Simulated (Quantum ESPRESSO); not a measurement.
# CsI (Pm-3m): functionals and potentials for phonons, part 2 of 4

Aim: how far do the phonons of CsI (Pm-3m) hang on the functional and the potentials?

Quantum ESPRESSO 7.5; DFT LDA, scalar-relativistic, plane waves, PseudoDojo norm-conserving pseudopotentials.

So far. Step 2 (A probe with smearing): A gap of 3.5 eV opens on this mesh, so the crystal is taken as an insulator; the start stands at -1.4 GPa. Step 4 (Self-consistent run for the response): The cell stands at -0.0030 GPa, close enough for phonons.

### 5. Zone-centre response

At q = 0 one unit cell holds all displacements; symmetry groups them into irreducible representations that are solved one by one. The response to a field gives ε∞ and the Born charges, which polar modes need.

Input file ph.in:

```
phonons
&inputph
   prefix = 'x'
   outdir = './tmp'
   fildyn = 'g.dyn'
   tr2_ph = 1.0d-18
   epsil = .true.
/
0.000000000000 0.000000000000 0.000000000000
```

On the command line:

```bash
$ OMP_NUM_THREADS=1 mpirun -n 4 ph.x -nk 4 -in ph.in > ph.out
```

Output:

```text
[banners, grids, parts of the stress and lines that vanish by symmetry left out]
[banner, memory and clock lines left out]
Program PHONON v.7.5

     ./tmp/x.save/

     IMPORTANT: XC functional enforced from input :
     Exchange-correlation= PW
                           (   1   4   0   0   0   0   0)
     Any further DFT definition will be discarded
     Please, verify this is what you really want

     G-vector sticks info

     Reading collected, re-writing distributed wavefunctions in ./tmp/

     Number and degeneracy of irreps per q-point
       N         xq(1)         xq(2)         xq(3)   N irreps
       1   0.000000000   0.000000000   0.000000000       2
        3   3

     Calculation of q =    0.0000000   0.0000000   0.0000000

     phonons

     bravais-lattice index     =            0
     lattice parameter (alat)  =       8.3196  a.u.
     unit-cell volume          =     575.8507 (a.u.)^3
     number of atoms/cell      =            2
     number of atomic types    =            2
     kinetic-energy cut-off    =      70.0000  Ry
     charge density cut-off    =     280.0000  Ry
     convergence threshold     =      1.0E-18
     beta                      =       0.7000
     number of iterations used =            4
     Exchange-correlation= PW
                           (   1   4   0   0   0   0   0)

     celldm(1)=    8.31962  celldm(2)=    0.00000  celldm(3)=    0.00000
     celldm(4)=    0.00000  celldm(5)=    0.00000  celldm(6)=    0.00000

     crystal axes: (cart. coord. in units of alat)
               a(1) = (  1.0000  0.0000  0.0000 )
               a(2) = (  0.0000  1.0000  0.0000 )
               a(3) = (  0.0000  0.0000  1.0000 )

     reciprocal axes: (cart. coord. in units 2 pi/alat)
               b(1) = (  1.0000  0.0000  0.0000 )
               b(2) = (  0.0000  1.0000  0.0000 )
               b(3) = (  0.0000  0.0000  1.0000 )

     Atoms inside the unit cell:

     Cartesian axes

     site n.  atom      mass           positions (alat units)
        1  Cs    132.9055   tau(    1) = (    0.00000    0.00000    0.00000  )
        2  I     126.9045   tau(    2) = (    0.50000    0.50000    0.50000  )

     Computing dynamical matrix for
                    q = (   0.0000000   0.0000000   0.0000000 )

     49 Sym.Ops. (with q -> -q+G )

     G cutoff =  490.9134  (  45553 G-vectors)     FFT grid: ( 45, 45, 45)
     number of k points=    10
                       cart. coord. in units 2pi/alat
        k(    1) = (   0.0000000   0.0000000   0.0000000), wk =   0.0312500
        k(    2) = (   0.0000000   0.0000000   0.2500000), wk =   0.1875000
        k(    3) = (   0.0000000   0.0000000  -0.5000000), wk =   0.0937500
        [... further k-points left out ...]

     PseudoPot. # 1 for Cs read from file:
     ./pseudo/Cs.upf
     Pseudo is Norm-conserving + core correction, Zval =  9.0
     Using radial grid of 2328 points,  8 beta functions with:
                l(1) =   0
                l(2) =   0
                l(3) =   1
                l(4) =   1
                l(5) =   2
                l(6) =   2
                l(7) =   3
                l(8) =   3

     PseudoPot. # 2 for I  read from file:
     ./pseudo/I.upf
     Pseudo is Norm-conserving + core correction, Zval =  7.0
     Using radial grid of 1182 points,  6 beta functions with:
                l(1) =   0
                l(2) =   0
                l(3) =   1
                l(4) =   1
                l(5) =   2
                l(6) =   2

     Mode symmetry, O_h (m-3m)  point group:

     Electric field:
     Dielectric constant
     Born effective charges as d Force / d E

     Atomic displacements:
     There are    2 irreducible representations

     Representation     1      3 modes -  To be done

     Representation     2      3 modes -  To be done

     Alpha used in Ewald sum =   2.8000

     Electric Fields Calculation

      iter #   1   av.it.:   6.0
      thresh= 1.000E-02 alpha_mix =  0.700 |ddv_scf|^2 =  1.953E-07

      iter #   2   av.it.:  11.6
      thresh= 4.419E-05 alpha_mix =  0.700 |ddv_scf|^2 =  2.151E-08

      iter #   3   av.it.:  11.3
      thresh= 1.467E-05 alpha_mix =  0.700 |ddv_scf|^2 =  3.545E-10

      iter #   4   av.it.:  11.6
      thresh= 1.883E-06 alpha_mix =  0.700 |ddv_scf|^2 =  1.601E-11

      iter #   5   av.it.:  11.6
      thresh= 4.002E-07 alpha_mix =  0.700 |ddv_scf|^2 =  2.156E-13

      iter #   6   av.it.:  11.6
      thresh= 4.644E-08 alpha_mix =  0.700 |ddv_scf|^2 =  7.211E-16

      iter #   7   av.it.:  12.2
      thresh= 2.685E-09 alpha_mix =  0.700 |ddv_scf|^2 =  2.832E-17

      iter #   8   av.it.:  12.2
      thresh= 5.322E-10 alpha_mix =  0.700 |ddv_scf|^2 =  3.210E-20

     End of electric fields calculation

          Dielectric constant in cartesian axis

          (       3.826230386       0.000000000       0.000000000 )
          (       0.000000000       3.826230386       0.000000000 )
          (       0.000000000       0.000000000       3.826230386 )

          Effective charges (d Force / dE) in cartesian axis without acoustic sum rule applied (asr)

           atom    1  Cs    Mean Z*:        1.32083
      Ex  (        1.32083        0.00000        0.00000 )
      Ey  (        0.00000        1.32083        0.00000 )
      Ez  (        0.00000        0.00000        1.32083 )
           atom    2  I     Mean Z*:       -1.39563
      Ex  (       -1.39563        0.00000        0.00000 )
      Ey  (        0.00000       -1.39563        0.00000 )
      Ez  (        0.00000        0.00000       -1.39563 )

          Effective charges Sum: Mean:       -0.07479
             -0.07479        0.00000        0.00000
              0.00000       -0.07479        0.00000
              0.00000        0.00000       -0.07479

          Effective charges (d Force / dE) in cartesian axis with asr applied:
           atom    1  Cs    Mean Z*:        1.35823
      E*x (        1.35823        0.00000        0.00000 )
      E*y (        0.00000        1.35823        0.00000 )
      E*z (        0.00000        0.00000        1.35823 )
           atom    2  I     Mean Z*:       -1.35823
      E*x (       -1.35823        0.00000        0.00000 )
      E*y (        0.00000       -1.35823        0.00000 )
      E*z (        0.00000        0.00000       -1.35823 )

     Representation #   1 modes #   1   2   3

     Self-consistent Calculation

      iter #   1   av.it.:   4.6
      thresh= 1.000E-02 alpha_mix =  0.700 |ddv_scf|^2 =  8.809E-08

      iter #   2   av.it.:  11.3
      thresh= 2.968E-05 alpha_mix =  0.700 |ddv_scf|^2 =  1.837E-08

      iter #   3   av.it.:  11.3
      thresh= 1.355E-05 alpha_mix =  0.700 |ddv_scf|^2 =  9.105E-11

      iter #   4   av.it.:  11.7
      thresh= 9.542E-07 alpha_mix =  0.700 |ddv_scf|^2 =  3.082E-12

      iter #   5   av.it.:  11.9
      thresh= 1.756E-07 alpha_mix =  0.700 |ddv_scf|^2 =  4.391E-14

      iter #   6   av.it.:  11.8
      thresh= 2.095E-08 alpha_mix =  0.700 |ddv_scf|^2 =  1.621E-16

[...]
End of self-consistent calculation

     Convergence has been achieved

     Representation #   2 modes #   4   5   6

     Self-consistent Calculation

[...]
iter #   2   av.it.:  11.4
      thresh= 4.096E-05 alpha_mix =  0.700 |ddv_scf|^2 =  3.510E-08

      iter #   3   av.it.:  11.3
      thresh= 1.874E-05 alpha_mix =  0.700 |ddv_scf|^2 =  2.102E-10

      iter #   4   av.it.:  11.6
      thresh= 1.450E-06 alpha_mix =  0.700 |ddv_scf|^2 =  6.733E-12

      iter #   5   av.it.:  11.7
      thresh= 2.595E-07 alpha_mix =  0.700 |ddv_scf|^2 =  5.127E-14

      iter #   6   av.it.:  11.9
      thresh= 2.264E-08 alpha_mix =  0.700 |ddv_scf|^2 =  2.432E-16

      iter #   7   av.it.:  11.6
      thresh= 1.560E-09 alpha_mix =  0.700 |ddv_scf|^2 =  1.639E-17

      iter #   8   av.it.:  11.8
      thresh= 4.048E-10 alpha_mix =  0.700 |ddv_scf|^2 =  7.986E-20

     End of self-consistent calculation

     Convergence has been achieved

     Number of q in the star =    1
     List of q in the star:
          1   0.000000000   0.000000000   0.000000000

          Dielectric constant in cartesian axis

          (       3.826230386       0.000000000       0.000000000 )
          (       0.000000000       3.826230386       0.000000000 )
          (       0.000000000       0.000000000       3.826230386 )

          Effective charges (d Force / dE) in cartesian axis without acoustic sum rule applied (asr)

           atom    1  Cs    Mean Z*:        1.32083
      Ex  (        1.32083        0.00000        0.00000 )
      Ey  (        0.00000        1.32083        0.00000 )
      Ez  (        0.00000        0.00000        1.32083 )
           atom    2  I     Mean Z*:       -1.39563
      Ex  (       -1.39563        0.00000        0.00000 )
      Ey  (        0.00000       -1.39563        0.00000 )
      Ez  (        0.00000        0.00000       -1.39563 )

          Effective charges Sum: Mean:       -0.07479
             -0.07479        0.00000        0.00000
              0.00000       -0.07479        0.00000
              0.00000        0.00000       -0.07479

          Effective charges (d Force / dE) in cartesian axis with asr applied:
           atom    1  Cs    Mean Z*:        1.35823
      E*x (        1.35823        0.00000        0.00000 )
      E*y (        0.00000        1.35823        0.00000 )
      E*z (        0.00000        0.00000        1.35823 )
           atom    2  I     Mean Z*:       -1.35823
      E*x (       -1.35823        0.00000        0.00000 )
      E*y (        0.00000       -1.35823        0.00000 )
      E*z (        0.00000        0.00000       -1.35823 )

     Diagonalizing the dynamical matrix

     q = (    0.000000000   0.000000000   0.000000000 )

 **************************************************************************
     freq (    1) =       0.013505 [THz] =       0.450493 [cm-1]
     freq (    2) =       0.013505 [THz] =       0.450493 [cm-1]
     freq (    3) =       0.013505 [THz] =       0.450493 [cm-1]
     freq (    4) =       2.032661 [THz] =      67.802260 [cm-1]
     freq (    5) =       2.032661 [THz] =      67.802260 [cm-1]
     freq (    6) =       2.032661 [THz] =      67.802260 [cm-1]
 **************************************************************************

     Mode symmetry, O_h (m-3m)  point group:

     freq (   1-   3) =          0.5  [cm-1]   --> T_1u G_15  G_4- I
     freq (   4-   6) =         67.8  [cm-1]   --> T_1u G_15  G_4- I
```

Wall time 56 s (4 MPI ranks of Intel Xeon at 2.70GHz, shared host).

This step gave:

```
miss of the charge sum rule                                       : 0.07480 e
largest acoustic frequency at the zone centre before the sum rule : 0.45 cm⁻¹
highest optical zone-centre mode (no LO-TO term)                  : 67.8 cm⁻¹
lowest optical zone-centre mode                                   : 67.8 cm⁻¹
mean high-frequency dielectric constant                           : 3.826
largest Born charge in size (third of the trace)                  : 1.396 e
```

Born charge (rows field, columns displacement), before the sum rule (e), principal values of the symmetric part by kind of site:

```
atom  atoms with these values    low  middle   high   mean
 Cs1                        1   1.32    1.32   1.32   1.32
  I2                        1  -1.40   -1.40  -1.40  -1.40
```

In full for Cs1:

```
1.32 0.00 0.00
0.00 1.32 0.00
0.00 0.00 1.32
```

High-frequency dielectric tensor:

```
3.83 0.00 0.00
0.00 3.83 0.00
0.00 0.00 3.83
```

The acoustic modes at Γ come out as far as 0.5 cm⁻¹ from zero, where they should vanish, a small numerical error; the Born charges miss their sum rule by 0.075 e, too much: mesh or cutoff is short for the field response.

### 6. Modes with the sum rule

A rigid shift of the crystal must cost nothing, but grids and finite bases break this; the acoustic sum rule is imposed before the matrix is diagonalised again. With Born charges the intensities follow, and the static dielectric tensor.

Input file dynmat.in:

```
&input
   fildyn = 'g.dyn'
   asr = 'simple'
   fileig = 'dynmat.eig'
   lperm = .true.
/
```

On the command line:

```bash
$ dynmat.x -in dynmat.in > dynmat.out
```

Output:

```text
[banner, memory and clock lines left out]
Program DYNMAT v.7.5

     Reading Dynamical Matrix from file g.dyn
     ...Force constants read
     ...epsilon and Z* read
     A direction for q was not specified:TO-LO splitting will be absent

     Polarizability (A^3 units)
     multiply by 0.514913 for Clausius-Mossotti correction
        19.191591    0.000000    0.000000
         0.000000   19.191591    0.000000
         0.000000    0.000000   19.191591

     IR activities are in (D/A)^2/amu units

# mode   [cm-1]    [THz]      IR
    1     -0.00   -0.0000    0.0000
    2     -0.00   -0.0000    0.0000
    3      0.00    0.0000    0.0000
    4     67.80    2.0326    0.6556
    5     67.80    2.0326    0.6556
    6     67.80    2.0326    0.6556

Electronic dielectric permittivity tensor (relative, adimensional)
         3.826230    0.000000    0.000000
         0.000000    3.826230    0.000000
         0.000000    0.000000    3.826230

 ... with zone-center polar mode contributions
         7.390918   -0.000000    0.000000
        -0.000000    7.390918   -0.000000
         0.000000   -0.000000    7.390918
```

Wall time 0.71 s (1 thread).

Numbers from this step:

```yaml
mean_static_dielectric_constant: 7.391
```

Unit eigenvectors of the mass-weighted matrix after the sum rule; no LO-TO term. The modes at Γ (shares of kinetic energy by element, %):

```
mode  frequency (cm⁻¹)  symmetry  Cs %  I %
   1               0.0  acoustic    51   49
   2               0.0  acoustic    51   49
   3               0.0  acoustic    51   49
   4              67.8       T1u    49   51
   5              67.8       T1u    49   51
   6              67.8       T1u    49   51
```

Displacements in mode 5 (67.8 cm⁻¹), the largest set to 1:
```
Cs1  0.00  0.00 -0.95
I2   0.00  0.00  1.00
```

Degenerate modes summed, no LO-TO term. Lines of the infrared spectrum (strongest = 100):

```
position (cm⁻¹)  lines merged  label  IR intensity, relative
             68             3    T1u                     100
```

Static dielectric tensor (ions relaxed, fixed cell):

```
7.39 0.00 0.00
0.00 7.39 0.00
0.00 0.00 7.39
```

The rule moves no optical mode by more than 0.1 cm⁻¹.

### 7. Modes along a direction of q (1 0 0)

A longitudinal polar mode sets up a macroscopic field that stiffens it; the term hangs on the direction from which q goes to zero.

Input file dynmat.in:

```
&input
   fildyn = 'g.dyn'
   asr = 'simple'
   fileig = 'dynmat.eig'
   q(1) = 1.0
   q(2) = 0.0
   q(3) = 0.0
/
```

On the command line:

```bash
$ dynmat.x -in dynmat.in > dynmat.out
```

Output:

```text
[banner, memory and clock lines left out]
Program DYNMAT v.7.5

     Reading Dynamical Matrix from file g.dyn
     ...Force constants read
     ...epsilon and Z* read

     Polarizability (A^3 units)
     multiply by 0.514913 for Clausius-Mossotti correction
        19.191591    0.000000    0.000000
         0.000000   19.191591    0.000000
         0.000000    0.000000   19.191591

     IR activities are in (D/A)^2/amu units

# mode   [cm-1]    [THz]      IR
    1     -0.00   -0.0000    0.0000
    2     -0.00   -0.0000    0.0000
    3      0.00    0.0000    0.0000
    4     67.80    2.0326    0.6556
    5     67.80    2.0326    0.6556
    6     94.23    2.8250    0.6556
```

Wall time 0.73 s (1 thread).

Numbers from this step:

| Property | Result |
| --- | --- |
| highest mode moved by the LO-TO term | 94.23 cm⁻¹ |

Zone-centre frequencies as printed; negative means imaginary. Modes:

```
mode  frequency (cm⁻¹)
   1                 0
   2                 0
   3                 0
   4              67.8
   5              67.8
   6             94.23
```

The field moves one mode, from 68 to 94 cm⁻¹; the others stay.

### 8. Relaxation, PBE, PseudoDojo NC

Each level has its own equilibrium cell, and frequencies belong to that cell.

The potential files change with the level, under the same file names as before.

This step: DFT PBE, scalar-relativistic, plane waves, PseudoDojo norm-conserving pseudopotentials (Quantum ESPRESSO 7.5).

Input file relax.in:

```
&control
   calculation = 'vc-relax'
   prefix = 'x'
   outdir = './tmp'
   pseudo_dir = './pseudo'
   tprnfor = .true.
   tstress = .true.
   forc_conv_thr = 2.0d-05
   etot_conv_thr = 1.0d-07
   nstep = 40
/
&system
   ibrav = 0
   nat = 2
   ntyp = 2
   ecutwfc = 84
   occupations = 'fixed'
   nbnd = 10
/
&electrons
   conv_thr = 1.0d-11
   mixing_beta = 0.7
   electron_maxstep = 100
/
&ions
/
&cell
   press_conv_thr = 0.2
/
ATOMIC_SPECIES
 Cs    132.9055  Cs.upf
 I     126.9045  I.upf
CELL_PARAMETERS angstrom
     4.402551278    0.000000000    0.000000000
     0.000000000    4.402551278    0.000000000
     0.000000000    0.000000000    4.402551278
ATOMIC_POSITIONS crystal
 Cs     0.000000000   0.000000000   0.000000000
 I      0.500000000   0.500000000   0.500000000
K_POINTS automatic
 4 4 4 0 0 0
```

On the command line:

```bash
$ OMP_NUM_THREADS=1 mpirun -n 4 pw.x -nk 4 -in relax.in > relax.out
```

Output:

```text
[banners, grids, parts of the stress and lines that vanish by symmetry left out]
[banner, memory and clock lines left out]
Program PWSCF v.7.5

[...]
kinetic-energy cutoff     =      84.0000  Ry
     charge density cutoff     =     336.0000  Ry
     scf convergence threshold =      1.0E-11
[...]
energy convergence thresh.=      1.0E-07
     force convergence thresh. =      2.0E-05
     press convergence thresh. =      2.0E-01
     Exchange-correlation= PBE
                           (   1   4   3   4   0   0   0)
[...]
48 Sym. Ops., with inversion, found
[...]
number of k points=    10
[...]
End of self-consistent calculation
[...]
highest occupied, lowest unoccupied level (ev):     4.1250    8.1281
!    total energy              =     -72.84741981 Ry
[...]
convergence has been achieved in   9 iterations
[...]
charge density cutoff     =     336.0000  Ry
     scf convergence threshold =      1.0E-13
[...]
press convergence thresh. =      2.0E-01
     Exchange-correlation= PBE
                           (   1   4   3   4   0   0   0)
[...]
48 Sym. Ops., with inversion, found
[...]
number of k points=    10
[...]
c_bands:  1 eigenvalues not converged
     c_bands:  2 eigenvalues not converged
[...]
End of self-consistent calculation
[...]
highest occupied, lowest unoccupied level (ev):     2.6402    6.3194
!    total energy              =     -72.85580714 Ry
[...]
convergence has been achieved in  13 iterations
[...]
atom    1 type  1   force =     0.00000000    0.00000000    0.00000000
     atom    2 type  2   force =     0.00000000    0.00000000    0.00000000
     Total force =     0.000000     Total SCF correction =     0.000000
[...]
total   stress  (Ry/bohr**3)                   (kbar)     P=       -0.02
[...]
XML data file, charge density, pseudopotentials, collected wavefunctions
```

Run time: 71 s. Hardware: 4 MPI ranks.

Relaxation path:

```
step  energy less that of the first step (eV)  largest force (eV/Å)  pressure (GPa)  volume (Å³)
   1                                   0.0000                0.0000            2.68        85.33
   2                                  -0.0185                0.0000            2.38        86.50
   3                                  -0.0365                0.0000            2.08        87.80
   4                                  -0.0596                0.0000            1.67        89.77
   5                                  -0.0857                0.0000            1.12        92.79
   6                                  -0.1082                0.0000            0.46        97.43
   7                                  -0.1138                0.0000            0.07       100.91
   8                                  -0.1139                0.0000            0.01       101.54
   9                                  -0.1139                0.0000            0.00       101.60
  10                                  -0.1141                0.0000            0.00       101.60
```

```
conventional cell, symmetrised  before  after   change
                         a (Å)   4.403  4.666   +6.0 %
                         b (Å)   4.403  4.666   +6.0 %
                         c (Å)   4.403  4.666   +6.0 %
              volume (Å³/atom)   42.67  50.80  +19.1 %
```

The relaxed structure:

```cif
data_structure
_symmetry_space_group_name_H-M 'P 1'
_symmetry_Int_Tables_number 1
_cell_length_a 4.6662
_cell_length_b 4.6662
_cell_length_c 4.6662
_cell_angle_alpha 90.000
_cell_angle_beta 90.000
_cell_angle_gamma 90.000
_cell_volume 101.60
loop_
_atom_site_label
_atom_site_type_symbol
_atom_site_fract_x
_atom_site_fract_y
_atom_site_fract_z
_atom_site_occupancy
Cs1 Cs 0.00000 0.00000 0.00000 1
I2 I 0.50000 0.50000 0.50000 1
```

This step gave:

```
volume per atom   : 50.80 Å³
pressure          : -0.002 GPa
gap on the k-mesh : 3.679 eV
```

The volume changes by +19.1 % from the cell with which this run began.

[end of part 2 of 4]

[Host names and launcher messages were left out of these logs when they were recorded.]

[Logs are printed without paths, hosts, clocks, repeated set-up lines and the standing remarks that a program may print on its own settings, such as how far it seeks lower states.]

[Hosts, paths, dates, database ids (printed as entryN), source tags and the programs' standing remarks are cut or masked in the printed files.]
